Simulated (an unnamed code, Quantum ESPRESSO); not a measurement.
# Lattice dynamics of AgI (F-43m) in two programs

Wanted: phonon bands, density of states and zone-centre response of AgI (F-43m).

Program: Quantum ESPRESSO 7.5. Level of theory: DFT PBE, scalar-relativistic, plane waves, PseudoDojo norm-conserving pseudopotentials. Results are calculated unless marked as measured.

The database entry behind the starting cell differs from later determinations by our own check (about 0.3 % short), so it need not match the best structure at ambient conditions.

### Step 1. Starting point

It takes space group F-43m (No. 216, cubic). The conventional cell has a = 6.473 Å, b = 6.473 Å, c = 6.473 Å, α = 90.00°, β = 90.00°, γ = 90.00°. Nearest to Ag lie 4 I at 2.80 Å. Nearest to I lie 4 Ag at 2.80 Å. Farther neighbours and most contacts between anions are not listed.

Structure file:

```
Ag I
1.0
    -3.23650    0.00000    3.23650
     0.00000    3.23650    3.23650
    -3.23650    3.23650    0.00000
Ag I
1 1
Direct
  0.00000 0.00000 0.00000
  0.25000 0.25000 0.25000
```

### Step 2. A probe with smearing

Before anything dear is run, a loose run with smearing shows whether this is a metal and how far the cell is from rest.

The input, probe.in:

```
 &control
    calculation='scf',
    prefix='x',
    outdir='./tmp',
    pseudo_dir='./pseudo',
    tprnfor=.true.,
    tstress=.true.,
    verbosity='high',
 /
 &system
    ibrav=2,
    celldm(1)=12.2321972,
    nat=2,
    ntyp=2,
    ecutwfc=82.0,
    occupations='smearing',
    smearing='gaussian',
    degauss=0.01,
 /
 &electrons
    conv_thr=1.0d-07,
    mixing_beta=0.7,
    electron_maxstep=100,
 /
ATOMIC_SPECIES
 Ag    107.8682  Ag.upf
 I     126.9045  I.upf
ATOMIC_POSITIONS crystal
 Ag     0.000000000   0.000000000   0.000000000
 I      0.250000000   0.250000000   0.250000000
K_POINTS automatic
 6 6 6 0 0 0
```

Command:

```console
$ OMP_NUM_THREADS=1 mpirun -n 4 pw.x -nk 4 -in probe.in > probe.out
```

Log:

```text
[banners, grids, parts of the stress and lines that vanish by symmetry left out]
Program PWSCF v.7.5
     bravais-lattice index     =            2
     lattice parameter (alat)  =      12.2322  a.u.
[...]
kinetic-energy cutoff     =      82.0000  Ry
     charge density cutoff     =     328.0000  Ry
     scf convergence threshold =      1.0E-07
[...]
Exchange-correlation= PBE
                           (   1   4   3   4   0   0   0)
[...]
24 Sym. Ops. (no inversion) found
[...]
(     0          1          0      )
                  (     0          0          1      )
[...]
(  0.0000000  1.0000000  0.0000000 )
                  (  0.0000000  0.0000000  1.0000000 )
[...]
(     1          0         -1      )
                  (     0          0         -1      )
[...]
(  0.0000000  1.0000000  0.0000000 )
[...]
(    -1          0          1      )
                  (    -1          0          0      )
[...]
(  0.0000000  0.0000000  1.0000000 )
                  (  0.0000000 -1.0000000  0.0000000 )
[...]
number of k points=    16  Gaussian smearing, width (Ry)=  0.0100
[...]
End of self-consistent calculation
[...]
the Fermi energy is     6.3569 ev
!    total energy              =    -335.95241311 Ry
[...]
convergence has been achieved in   7 iterations
[...]
atom    1 type  1   force =     0.00000000    0.00000000    0.00000000
     atom    2 type  2   force =     0.00000000    0.00000000    0.00000000
[...]
Total force =     0.000000     Total SCF correction =     0.000000
[...]
total   stress  (Ry/bohr**3)                   (kbar)     P=       20.11
[...]
XML data file, charge density, pseudopotentials, collected wavefunctions

   JOB DONE.
```

Wall time 8.8 s (4 MPI ranks of Arm Neoverse V1, shared host).

Read from the output:

```yaml
volume_per_atom: 33.90 Å³
pressure: 2.011 GPa
gap_on_the_k_mesh: 1.333 eV
```

A gap of 1.3 eV opens on this mesh, so the crystal is taken as an insulator; the start stands at 2.0 GPa.

### Step 3. Relaxing the cell and atoms

Frequencies change by per cents with a per cent of volume, so the structure is first brought to rest at this level of theory.

The input, relax.in:

```
 &control
    calculation='vc-relax',
    prefix='x',
    outdir='./tmp',
    pseudo_dir='./pseudo',
    tprnfor=.true.,
    tstress=.true.,
    forc_conv_thr=2.0d-05,
    etot_conv_thr=1.0d-07,
    nstep=40,
 /
 &system
    ibrav=2,
    celldm(1)=12.2321972,
    nat=2,
    ntyp=2,
    ecutwfc=82.0,
    occupations='fixed',
    nbnd=15,
 /
 &electrons
    conv_thr=1.0d-11,
    mixing_beta=0.7,
    electron_maxstep=100,
 /
 &ions
 /
 &cell
    press_conv_thr=0.1,
 /
ATOMIC_SPECIES
 Ag    107.8682  Ag.upf
 I     126.9045  I.upf
ATOMIC_POSITIONS crystal
 Ag     0.000000000   0.000000000   0.000000000
 I      0.250000000   0.250000000   0.250000000
K_POINTS automatic
 6 6 6 0 0 0
```

Command:

```console
$ OMP_NUM_THREADS=1 mpirun -n 4 pw.x -nk 4 -in relax.in > relax.out
```

Log:

```text
[banners, grids, parts of the stress and lines that vanish by symmetry left out]
[banner, memory and clock lines left out]
Program PWSCF v.7.5

[...]
kinetic-energy cutoff     =      82.0000  Ry
     charge density cutoff     =     328.0000  Ry
     scf convergence threshold =      1.0E-11
[...]
energy convergence thresh.=      1.0E-07
     force convergence thresh. =      2.0E-05
     press convergence thresh. =      1.0E-01
     Exchange-correlation= PBE
                           (   1   4   3   4   0   0   0)
[...]
24 Sym. Ops. (no inversion) found
[...]
number of k points=    16
[...]
End of self-consistent calculation
[...]
highest occupied, lowest unoccupied level (ev):     5.7752    7.1088
!    total energy              =    -335.95241314 Ry
[...]
convergence has been achieved in  10 iterations
[...]
atom    1 type  1   force =    -0.00000000   -0.00000000    0.00000000
     atom    2 type  2   force =     0.00000000   -0.00000000    0.00000000
     Total force =     0.000000     Total SCF correction =     0.000000
[...]
total   stress  (Ry/bohr**3)                   (kbar)     P=       20.61
[...]
number of bfgs steps    =   0
[...]
CELL_PARAMETERS (alat= 12.23219720)
[...]
ATOMIC_POSITIONS (crystal)
Ag               0.0000000000       -0.0000000000       -0.0000000000
I                0.2500000000        0.2500000000        0.2500000000
[...]
New effective cutoffs (rho, wfc):  325.68   81.43
[...]
End of self-consistent calculation
[...]
highest occupied, lowest unoccupied level (ev):     5.6307    6.9646
!    total energy              =    -335.95302454 Ry
[...]
convergence has been achieved in   6 iterations
[...]
atom    1 type  1   force =     0.00000000    0.00000000    0.00000000
     atom    2 type  2   force =    -0.00000000    0.00000000   -0.00000000
     Total force =     0.000000     Total SCF correction =     0.000000
[...]
total   stress  (Ry/bohr**3)                   (kbar)     P=       16.72
[...]
number of bfgs steps    =   1
[...]
WARNING: bfgs curvature condition failed, Theta= 0.979
[...]
CELL_PARAMETERS (alat= 12.23219720)
[...]
ATOMIC_POSITIONS (crystal)
Ag               0.0000000000        0.0000000000       -0.0000000000
I                0.2500000000        0.2500000000        0.2500000000
[...]
New effective cutoffs (rho, wfc):  323.19   80.80
[...]
End of self-consistent calculation
[...]
highest occupied, lowest unoccupied level (ev):     5.4743    6.8086
!    total energy              =    -335.95355774 Ry
[...]
convergence has been achieved in   7 iterations
[...]
atom    1 type  1   force =     0.00000000    0.00000000    0.00000000
     atom    2 type  2   force =    -0.00000000   -0.00000000   -0.00000000
     Total force =     0.000000     Total SCF correction =     0.000000
[...]
total   stress  (Ry/bohr**3)                   (kbar)     P=       12.67
[...]
number of bfgs steps    =   2
[...]
CELL_PARAMETERS (alat= 12.23219720)
[...]
ATOMIC_POSITIONS (crystal)
[...]
New effective cutoffs (rho, wfc):  319.51   79.89
[...]
End of self-consistent calculation
[...]
total   stress  (Ry/bohr**3)                   (kbar)     P=        7.01
[...]
number of bfgs steps    =   3
[...]
CELL_PARAMETERS (alat= 12.23219720)
[...]
ATOMIC_POSITIONS (crystal)
[...]
New effective cutoffs (rho, wfc):  314.93   78.74
[...]
End of self-consistent calculation
[...]
highest occupied, lowest unoccupied level (ev):     4.9601    6.2972
!    total energy              =    -335.95435726 Ry
[...]
convergence has been achieved in   9 iterations
[...]
atom    1 type  1   force =     0.00000000    0.00000000   -0.00000000
     atom    2 type  2   force =    -0.00000000   -0.00000000    0.00000000
     Total force =     0.000000     Total SCF correction =     0.000000
[...]
total   stress  (Ry/bohr**3)                   (kbar)     P=        0.47
[...]
number of bfgs steps    =   4
[...]
CELL_PARAMETERS (alat= 12.23219720)
[...]
ATOMIC_POSITIONS (crystal)
[...]
New effective cutoffs (rho, wfc):  314.60   78.66
[...]
End of self-consistent calculation
[...]
highest occupied, lowest unoccupied level (ev):     4.9399    6.2771
!    total energy              =    -335.95435851 Ry
[...]
convergence has been achieved in   7 iterations
[...]
atom    1 type  1   force =     0.00000000    0.00000000    0.00000000
     atom    2 type  2   force =     0.00000000    0.00000000    0.00000000
     Total force =     0.000000     Total SCF correction =     0.000000
[...]
total   stress  (Ry/bohr**3)                   (kbar)     P=        0.02
[...]
number of bfgs steps    =   5
[...]
small trust_radius: resetting bfgs history
[...]
CELL_PARAMETERS (alat= 12.23219720)
[...]
ATOMIC_POSITIONS (crystal)
[...]
New effective cutoffs (rho, wfc):  314.60   78.66
[...]
End of self-consistent calculation
[...]
highest occupied, lowest unoccupied level (ev):     4.9398    6.2770
!    total energy              =    -335.95435851 Ry
[...]
convergence has been achieved in   2 iterations
[...]
atom    1 type  1   force =     0.00000000    0.00000000    0.00000000
     atom    2 type  2   force =    -0.00000000    0.00000000   -0.00000000
     Total force =     0.000000     Total SCF correction =     0.000000
[...]
total   stress  (Ry/bohr**3)                   (kbar)     P=        0.02
[...]
bfgs converged in   7 scf cycles and   6 bfgs steps
[...]
End of BFGS Geometry Optimization
     Final enthalpy           =    -335.9543585086 Ry
     File ./tmp/x.bfgs deleted, as requested
[...]
CELL_PARAMETERS (alat= 12.23219720)
[...]
ATOMIC_POSITIONS (crystal)
Ag               0.0000000000        0.0000000000       -0.0000000000
I                0.2500000000        0.2500000000        0.2500000000
[...]
Final scf calculation at the relaxed structure.
[...]
kinetic-energy cutoff     =      82.0000  Ry
     charge density cutoff     =     328.0000  Ry
     scf convergence threshold =      1.0E-13
[...]
press convergence thresh. =      1.0E-01
     Exchange-correlation= PBE
                           (   1   4   3   4   0   0   0)
[...]
24 Sym. Ops. (no inversion) found
[...]
number of k points=    16
[...]
c_bands:  1 eigenvalues not converged
[...]
End of self-consistent calculation
[...]
highest occupied, lowest unoccupied level (ev):     4.9398    6.2770
!    total energy              =    -335.95453978 Ry
[...]
convergence has been achieved in  12 iterations
[...]
atom    1 type  1   force =    -0.00000000    0.00000000   -0.00000000
     atom    2 type  2   force =     0.00000000   -0.00000000    0.00000000
     Total force =     0.000000     Total SCF correction =     0.000000
[...]
total   stress  (Ry/bohr**3)                   (kbar)     P=        0.87
[...]
XML data file, charge density, pseudopotentials, collected wavefunctions
```

Run time: 64 s. Hardware: 4 MPI ranks; 4.2 min of CPU time.

Step by step:

| step | energy less that of the first step (eV) | largest force (eV/Å) | pressure (GPa) | volume (Å³) |
| --- | --- | --- | --- | --- |
| 1 | 0.0000 | 0.0000 | 2.06 | 67.80 |
| 2 | -0.0083 | 0.0000 | 1.67 | 68.52 |
| 3 | -0.0156 | 0.0000 | 1.27 | 69.31 |
| 4 | -0.0229 | 0.0000 | 0.70 | 70.51 |
| 5 | -0.0265 | 0.0000 | 0.05 | 72.06 |
| 6 | -0.0265 | 0.0000 | 0.00 | 72.17 |
| 7 | -0.0265 | 0.0000 | 0.00 | 72.17 |
| 8 | -0.0289 | 0.0000 | 0.09 | 72.17 |

| conventional cell, symmetrised | before | after | change |
| --- | --- | --- | --- |
| a (Å) | 6.473 | 6.609 | +2.1 % |
| b (Å) | 6.473 | 6.609 | +2.1 % |
| c (Å) | 6.473 | 6.609 | +2.1 % |
| volume (Å³/atom) | 33.90 | 36.08 | +6.4 % |

Final coordinates:

```
Ag I
1.0
    -3.30451    0.00000    3.30451
     0.00000    3.30451    3.30451
    -3.30451    3.30451    0.00000
Ag I
1 1
Direct
  0.00000 0.00000 0.00000
  0.25000 0.25000 0.25000
```

The last row of the table of steps is pw.x's closing run on a basis chosen anew for the final cell, so its energy can jump.

Numbers from this step:

| Quantity | Value |
| --- | --- |
| volume per atom | 36.08 Å³ |
| pressure | 0.08700 GPa |
| gap on the k-mesh | 1.337 eV |

The volume changes by +6.4 % from the cell with which this run began.

### Step 4. Ground state

The response is built on this ground state, so it is converged far tighter than an energy would need. With a gap, occupations are fixed, which also allows the response to an electric field.

The input, scf.in:

```
 &control
    calculation='scf',
    prefix='x',
    outdir='./tmp',
    pseudo_dir='./pseudo',
    tprnfor=.true.,
    tstress=.true.,
 /
 &system
    ibrav=2,
    celldm(1)=12.48924004,
    nat=2,
    ntyp=2,
    ecutwfc=82.0,
    occupations='fixed',
    nbnd=15,
 /
 &electrons
    conv_thr=1.0d-12,
    mixing_beta=0.7,
    electron_maxstep=100,
 /
ATOMIC_SPECIES
 Ag    107.8682  Ag.upf
 I     126.9045  I.upf
ATOMIC_POSITIONS crystal
 Ag     0.000000000   0.000000000   0.000000000
 I      0.250000000   0.250000000   0.250000000
K_POINTS automatic
 6 6 6 0 0 0
```

Command:

```console
$ OMP_NUM_THREADS=1 mpirun -n 4 pw.x -nk 4 -in scf.in > scf.out
```

Log:

```text
[banners, grids, parts of the stress and lines that vanish by symmetry left out]
[banner, memory and clock lines left out]
Program PWSCF v.7.5

[...]
kinetic-energy cutoff     =      82.0000  Ry
     charge density cutoff     =     328.0000  Ry
     scf convergence threshold =      1.0E-12
[...]
Exchange-correlation= PBE
                           (   1   4   3   4   0   0   0)
[...]
24 Sym. Ops. (no inversion) found
[...]
number of k points=    16
[...]
End of self-consistent calculation
[...]
highest occupied, lowest unoccupied level (ev):     4.9398    6.2770
!    total energy              =    -335.95453978 Ry
[...]
convergence has been achieved in  10 iterations
[...]
atom    1 type  1   force =    -0.00000000    0.00000000   -0.00000000
     atom    2 type  2   force =     0.00000000   -0.00000000    0.00000000
     Total force =     0.000000     Total SCF correction =     0.000000
[...]
total   stress  (Ry/bohr**3)                   (kbar)     P=        0.87
[...]
XML data file, charge density, pseudopotentials, collected wavefunctions
```

Wall time 14 s (4 MPI ranks); 56 s of CPU time.

The cell stands at 0.087 GPa, close enough for phonons.

(Continued in part 2 of 4.)

[Host names and launcher messages were left out of these logs when they were recorded.]

[Logs are printed without paths, hosts, clocks, repeated set-up lines and the standing remarks that a program may print on its own settings, such as how far it seeks lower states.]

[Hosts, paths, dates, database ids (printed as entryN), source tags and the programs' standing remarks are cut or masked in the printed files.]
